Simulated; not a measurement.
# Charge state 0 of V_O (site 2) in ZrO2 (Pca2_1), part 2 of 2

Aim: the structure, spin and electronic states of V_O (site 2) in ZrO2 (Pca2_1) with charge 0. The model is a cell of 96 host atoms with 1 O taken out.

Plane-wave PAW DFT, PBEsol; relaxation and single points of a defect supercell.

So far: Set-up; Geometry, PBEsol.

## Step 3: Levels and charges at this geometry

Level of this step: plane-wave PAW DFT, PBEsol; single point of a neutral defect supercell on the structure relaxed with PBEsol; PAW set soft_1.

Defect states can disperse in a cell of this size, so the energy is taken again at a 2×2×2 shifted mesh, on the relaxed structure. This run also reports how far each state near the gap is spread.

The sampling is now a 2×2×2 shifted mesh.

The input, q0.point/input.yaml:

```yaml
crystal:
  checkpoint: "../q0.relax.run"
  host: checkpoint
basis:
  ecutwfc: 420
  xc_grid: 2
hamiltonian:
  xc: pbesol
  pseudopotentials: { kind: paw, paw: { folder: soft_1 }, xc_functional: pbe }
kpoints:
  mp_grid: { grid: [2, 2, 2], shift: [0.5, 0.5, 0.5] }
scf:
  occupations: { method: fermi_dirac, width: 0.01 }
  max_iter: 60
output:
  forces: true
  eigenvalues: true
  charged_corrections:
    epsilon: [5.41, 5.73, 5.43]
    static_epsilon: [22.67, 29.02, 27.41]
    defect_position: [0.268601, 0.730942, 0.500039]
  eigenstates: { localisation: true }
  populations: true
  band_densities: [{ bands: [v1, v1] }, { bands: [c1, c1] }]
  write_density: true
  write_potential: true
  volumetric_format: npy
  elf: true
checkpoint:
  read: "../q0.relax.run"
  write: "../q0.point.run"
  compress: false
  write_wavefunctions: false
  write_every: 100000
```

Command:

```
$ dft run input.yaml --threads 8 --pin off --max-ram 15073MiB --backend cpu --events-out ev --progress --plain --runs-dir out
```

Numbers of over 12 decimals in the logs are rounded to 6 here.

The log of the run:

```text
[...]
crystal.checkpoint: the structure is that of <dir>, a `relax` run, at its step 8: its result, under pbesol at a charge of 0 e; 95 atoms read, 0 with a starting moment; crystal.structure_sha256 for this input is
[...]
Crystal: 95 atoms, lattice volume = 1076.888 Å³
Basis set: ecut = 420 eV, 21045 PW (Γ), exchange–correlation on 144×160×144 points (8 copies of the dense FFT grid, shifted against one another)
Bands: 476, of which v1, the nominal top of the filled ones, is band 381 counted from 1 (380 counted from 0)
Symmetry: 1 space group operations
[...]
k-points: 4 of 8 (time reversal used)
[...]
iter 1 solved again at ethr=6.80e-8 eV; its pass at ethr=3.10e-3 eV (dr2=5.18e-4 eV) is discarded
[...]
SCF iter   6: F=-167619.813516 eV  HF=-167619.813516 eV  |F-HF|=2.79e-8  |Δ(HF+E_count)|=   1.69e-8  Δρ=2.08e-6  dr2=3.92e-8  ethr=1.31e-11  ⟨swp⟩=9.0  Hψ=10848  notcnv=0
SCF 1 converged in 6 iterations: F = -167619.813516 eV  dr2 = 3.92e-8
[...]
SCF converged after 6 iterations
Free energy (F): -167619.813516 eV
[...]
Internal energy: -167619.813516 eV  (E = F + TS)
E sigma→0 (E₀):  -167619.813516 eV
Fermi energy:    14.153264 eV
[...]
--- Forces (eV/Å), atoms counted from 1 ---
  atom   1  Zr    -0.00845410     0.00402762     0.01724499
  atom   2  Zr    -0.00120473     0.00698300    -0.00635757
  [... 1 atom left out ...]
  atom   4  Zr    -0.00077568     0.00366749     0.00277969
  [... 4 atoms left out ...]
  atom   9  O      0.00538907    -0.00169423    -0.01010840
  [... 19 atoms left out ...]
  atom  29  Zr    -0.00005421     0.00031170     0.00048793
  [... 2 atoms left out ...]
  atom  32  Zr     0.00559601     0.00633386     0.00358811
  atom  33  O      0.00284884    -0.00538231    -0.00856114
  [... 7 atoms left out ...]
  atom  41  O     -0.00786237    -0.01596421     0.00955383
  [... 1 atom left out ...]
  atom  43  O      0.00407804     0.00542533     0.00084717
  [... 46 atoms left out ...]
  atom  90  O      0.00233479     0.00690250     0.00231990
  [... 1 atom left out ...]
  atom  92  O      0.00633692    -0.00242504     0.00779791
  [... 3 atoms left out ...]
  max |Σ_I F_I| component: 3.76e-5 eV/Å
--- Band table (eV) ---
[...]
[... further k-points left out ...]
--- Löwdin populations: 95 sites ---
  site symbol       q [e]
     0     Zr     10.7247
     1     Zr     10.5780
  [... 1 atom left out ...]
     3     Zr     10.7337
  [... 4 atoms left out ...]
     8      O      6.6550
  [... 19 atoms left out ...]
    28     Zr     10.7125
  [... 2 atoms left out ...]
    31     Zr     10.7888
    32      O      6.6633
  [... 7 atoms left out ...]
    40      O      6.6489
  [... 1 atom left out ...]
    42      O      6.6581
  [... 46 atoms left out ...]
    89      O      6.6505
  [... 1 atom left out ...]
    91      O      6.6595
  [... 3 atoms left out ...]
  spilling = 0.004243 (of n_electrons = 762.000000)
--- Band densities, each state counted as filled ---
  window                                       electrons  max residual (eV)  cut levels
  bands: [v1, v1]                               2.000000             1.2e-9           0
  bands: [c1, c1]                               2.000000             8.7e-5           0
```

Elapsed: 98 s, on 8 threads of Arm Neoverse V2, shared host; peak memory 8.5 GiB.

Under PBEsol at a 2×2×2 shifted mesh the largest force component on this structure is 0.03 eV/Å.

From eigenstates.tsv, first k-point; energies on the run's zero. The participation number counts the atoms that a state is spread over, of 95; bands count from 0.

```
spin  band  energy (eV)  occupation  participation  largest share on  share
both   375       10.732        2.00           41.8               O46   0.06
both   376       10.783        2.00           33.3               O35   0.06
both   377       10.797        2.00           46.9               O35   0.04
both   378       10.901        2.00           34.7               O18   0.05
both   379       10.918        2.00           41.2               O17   0.05
both   380       13.473        2.00            9.2              Zr32   0.21
both   381       14.854        0.00           21.1              Zr32   0.12
both   382       14.965        0.00           57.5               Zr5   0.04
both   383       15.001        0.00           55.6               Zr4   0.05
both   384       15.043        0.00           52.0              Zr74   0.04
both   385       15.078        0.00           52.7              Zr48   0.04
```

Under PBEsol at the first k-point of a 2×2×2 shifted mesh, the highest filled state is spread over 9 of 95 atoms, and the lowest empty one, 1.38 eV above it, is spread over 21 of 95 atoms.

Löwdin populations of the atoms near the centre, and their excess over far atoms of the same element, which can also hold differences between inequivalent host sites (the log counts sites from 0):

```
atom  distance from the centre (Å)  electrons  excess
 Zr4                          2.11     10.734   0.157
Zr32                          2.12     10.789   0.212
 Zr1                          2.25     10.725   0.148
Zr29                          2.29     10.713   0.136
  O9                          2.46      6.655  -0.007
 O33                          2.47      6.663   0.001
 O41                          2.49      6.649  -0.013
 O43                          2.60      6.658  -0.004
```

Smooth density of the highest filled band in the bc plane at fractional x = 0.269, through the centre, with atoms of Zr and O within 0.45 Å of it.

Values in Å⁻³, 13 rows by 16 columns, each cell a mean:
```
0.00 0.00 0.00 0.00 0.00 0.00 0.00 0.00 0.00 0.00 0.00 0.00 0.00 0.00 0.00 0.00
0.00 0.00 0.00 0.00 0.00 0.00 0.00 0.00 0.00 0.00 0.00 0.00 0.00 0.00 0.00 0.00
0.00 0.00 0.00 0.00 0.00 0.00 0.00 0.00 0.00 0.00 0.00 0.01 0.00 0.00 0.00 0.00
0.00 0.00 0.00 0.00 0.00 0.00 0.00 0.00 0.00 0.00 0.00 0.03 0.01 0.01 0.01 0.01
0.00 0.00 0.00 0.00 0.00 0.00 0.00 0.00 0.00 0.01 0.01 0.01 0.01 0.03 0.04 0.03
0.00 0.00 0.00 0.00 0.00 0.00 0.00 0.00 0.00 0.01 0.05 0.08 0.12 0.09 0.02 0.00
0.00 0.00 0.00 0.00 0.00 0.00 0.00 0.00 0.00 0.01 0.06 0.11 0.14 0.09 0.01 0.00
0.00 0.00 0.00 0.00 0.00 0.00 0.00 0.00 0.00 0.00 0.03 0.06 0.08 0.04 0.01 0.00
0.00 0.00 0.00 0.00 0.00 0.00 0.00 0.00 0.00 0.00 0.00 0.01 0.01 0.01 0.00 0.00
0.00 0.00 0.00 0.00 0.00 0.00 0.00 0.00 0.00 0.00 0.00 0.02 0.00 0.00 0.00 0.00
0.00 0.00 0.00 0.00 0.00 0.00 0.00 0.00 0.00 0.00 0.00 0.01 0.00 0.00 0.00 0.00
0.00 0.00 0.00 0.00 0.00 0.00 0.00 0.00 0.00 0.00 0.00 0.00 0.00 0.00 0.00 0.00
0.00 0.00 0.00 0.00 0.00 0.00 0.00 0.00 0.00 0.00 0.00 0.00 0.00 0.00 0.00 0.00
```
Columns run along b (11.4 Å), rows up along c (10.1 Å). Atoms in or near the plane, at fractional coordinates: Zr at (0.87, 0.12), O at (0.73, 0.26), O at (0.27, 0.25), O at (0.27, 0.00), O at (0.03, 0.05), O at (0.73, 0.00), Zr at (0.87, 0.62), O at (0.73, 0.74), O at (0.27, 0.75), O at (0.27, 0.50), O at (0.04, 0.55).

Smooth density of the lowest empty band in the bc plane at fractional x = 0.269, through the centre, with atoms of Zr and O within 0.45 Å of it.

Ten steps, logarithmic in the rise over the least value, from '0' (0.000 Å⁻³) to '9' (0.079 Å⁻³), each cell a mean:
```
01100001310001111111001551123210
23323210001221322110000111222100
34545521013552332100000122321001
23435421013552331000012222210001
12333210002221210000013311111100
12232101100000100111013543455310
11111001100000000233101565677511
21011100000001000233111122588543
20012210000011101222555434567885
12211110000011111115776544567753
02200000100001101126776532589852
02210001310000000035665314799864
12210002321000000135664136888753
24432100111112211134553157887641
35542200001233211134543257775312
33322100001231110013442146652344
01343100000001210001123422212553
12332100100001110000125653123320
22221001100000000012344333443222
21111000000000000013433012454554
20000000000000012113321001345764
13310000000000012102321100145442
13420001110000000012234310146520
01100002320000001111124541135420
```
Columns run along b (11.4 Å), rows up along c (10.1 Å). Atoms in or near the plane, at fractional coordinates: Zr at (0.87, 0.12), O at (0.73, 0.26), O at (0.27, 0.25), O at (0.27, 0.00), O at (0.03, 0.05), O at (0.73, 0.00), Zr at (0.87, 0.62), O at (0.73, 0.74), O at (0.27, 0.75), O at (0.27, 0.50), O at (0.04, 0.55).

Valence density in the bc plane at fractional x = 0.269, through the centre, with atoms of Zr and O within 0.45 Å of it. It is the smooth field of the valence electrons, not physical close to the nuclei.

Ten even steps from '_' (0.0 e/Å³) to '@' (7.3 e/Å³), each cell a mean:
```
____________..--**==..______________________--##==..____________
____......______....__......__________________....______________
____::--::____________::----..__________________________________
____..::::____________..::::..____________________________....__
______________..::..________________________..::..________......
____________..--++--______________________..++%%==..______....__
____________..--==::______________________..==##==..____________
________________..__________________________......__..::--::____
____________________________________________________::==++==..__
::----..______________________......________________..==++==..__
--##**::______..--::__________..::..__________________..::..____
..----..____..==%%**..________....______________________________
______________--**==..__________________________________________
____......______....__......____________________________________
____::--::____________::----..__________________________________
____..::::____________..::::..______________________________..__
______________..::..______________________..--==::________......
____________..==**--______________________..**@@==..______....__
____________..--==::______________________..--++::______________
________________..__________________________________..::--::..__
____________________________________________________::==++==..__
::----..______________________......________________..==++==..__
--##++..______..--::________..::::..________::--::..__..::..____
..--::..____..==%%++..________....________..++@@**::____________
```
Columns run along b (11.4 Å), rows up along c (10.1 Å). Atoms in or near the plane, at fractional coordinates: Zr at (0.87, 0.12), O at (0.73, 0.26), O at (0.27, 0.25), O at (0.27, 0.00), O at (0.03, 0.05), O at (0.73, 0.00), Zr at (0.87, 0.62), O at (0.73, 0.74), O at (0.27, 0.75), O at (0.27, 0.50), O at (0.04, 0.55).

## Step 4: What came out

| Quantity | Value |
| --- | --- |
| charge | 0 |
| total moment | none, the run has no spin polarisation |
| energy gained in the first finished relaxation of this state as set up | 2.04 eV, from the randomly displaced start |
| largest displacement from the ideal sites | 0.09 Å |
| atoms nearest to the centre | Zr 2.11, Zr 2.12, Zr 2.25, Zr 2.29, O 2.46, O 2.47, O 2.49 Å |
| highest filled state at the first k-point | spread over 9 of 95 atoms |
| lowest empty state at the first k-point | 1.38 eV above it, spread over 21 of 95 atoms |

What this shows: At charge 0 the cell relaxes by 2.04 eV from its start (a figure that depends in part on that start) in its first finished relaxation; after the last one (PBEsol) atoms stand up to 0.09 Å from the ideal sites; at the first k-point the highest filled state is spread over 9 of 95 atoms and the lowest empty one lies 1.38 eV above it. place-levels (PBEsol) holds charge 0 at 0 μB, and puts (+1/0) at 2.60 eV and (0/−1) at 3.73 eV above the valence top, with a gap of 3.86 eV. The energy fell by 2.042 eV from the randomly displaced start; against the sites as typed, O9 ends farthest off, by 0.09 Å, once the mean shift is taken out. Keep in mind: PBEsol makes the gap too small and tends to spread out bound carriers.

[Logs are printed without paths, hosts, clocks, repeated set-up lines and the standing remarks that a program may print on its own settings, such as how far it seeks lower states.]

[Hosts, paths, dates, database ids (printed as entryN), source tags and the programs' standing remarks are cut or masked in the printed files.]

[A defect's name tells the site on which it was built; relaxed atoms can leave that site.]

[For some hosts the program warned that the k-mesh of the response run may be too coarse for force constants and the static dielectric constant; such warnings are not shown here.]
